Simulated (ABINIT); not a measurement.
Planning a run of ABINIT 10.8.3 on CsBH4 (F-43m). The input:

```
acell 3*1.0 Angstrom
rprim 
  0.000000000000 3.665985860000 3.665985860000
  3.665985860000 0.000000000000 3.665985860000
  3.665985860000 3.665985860000 0.000000000000
ntypat 3
znucl 55 5 1
natom 6
typat 1 2 3 3 3 3
xred 
  0.000000000000 0.000000000000 0.000000000000
  0.500000000000 0.500000000000 0.500000000000
  0.596621622500 0.596621622500 0.596621622500
  0.210135132500 0.596621622500 0.596621622500
  0.596621622500 0.596621622500 0.210135132500
  0.596621622500 0.210135132500 0.596621622500
pp_dirpath "pseudos"
pseudos "Cs.upf, B.upf, H.upf"
ecut 34
ngkpt 2 2 2
nshiftk 1
shiftk 0 0 0
kptopt 1
chksymbreak 0
iscf -2
irdden 1
istwfk *1
nband 52
nbdbuf 4
tolwfr 1e-09
nstep 60
prtvol 0
indata_prefix "in"
outdata_prefix "out"
tmpdata_prefix "tmp"
```

```sh
OMP_NUM_THREADS=1 mpirun -n 4 abinit run.abi > log
```

Estimate wall time and host memory on 4 MPI ranks of Arm Neoverse V1, shared host.

It took 16 s; on shared hardware allow 8 s to 32 s. Peak host memory was 0.31 GiB.

[Paths, hosts, dates, memory and timing lines, banners, echoed tables and standing remarks are left out of the program output.]

[Logs are printed without paths, hosts, clocks, repeated set-up lines and the standing remarks that a program may print on its own settings, such as how far it seeks lower states.]

[Runs of the session that timed out or met a known fault of the program may be left out.]

[Hosts, paths, dates, database ids (printed as entryN), source tags and the programs' standing remarks are cut or masked in the printed files.]

[G0W0 gaps are taken among the corrected bands and points alone; a level outside them can change the order at an edge.]

[Where the unnamed code stands beside ABINIT at settings called matched, ABINIT's density can come from a denser mesh and the files from another edition; pairs whose starting gaps differed by over 0.03 eV were left out, so agreement reads better than it is.]
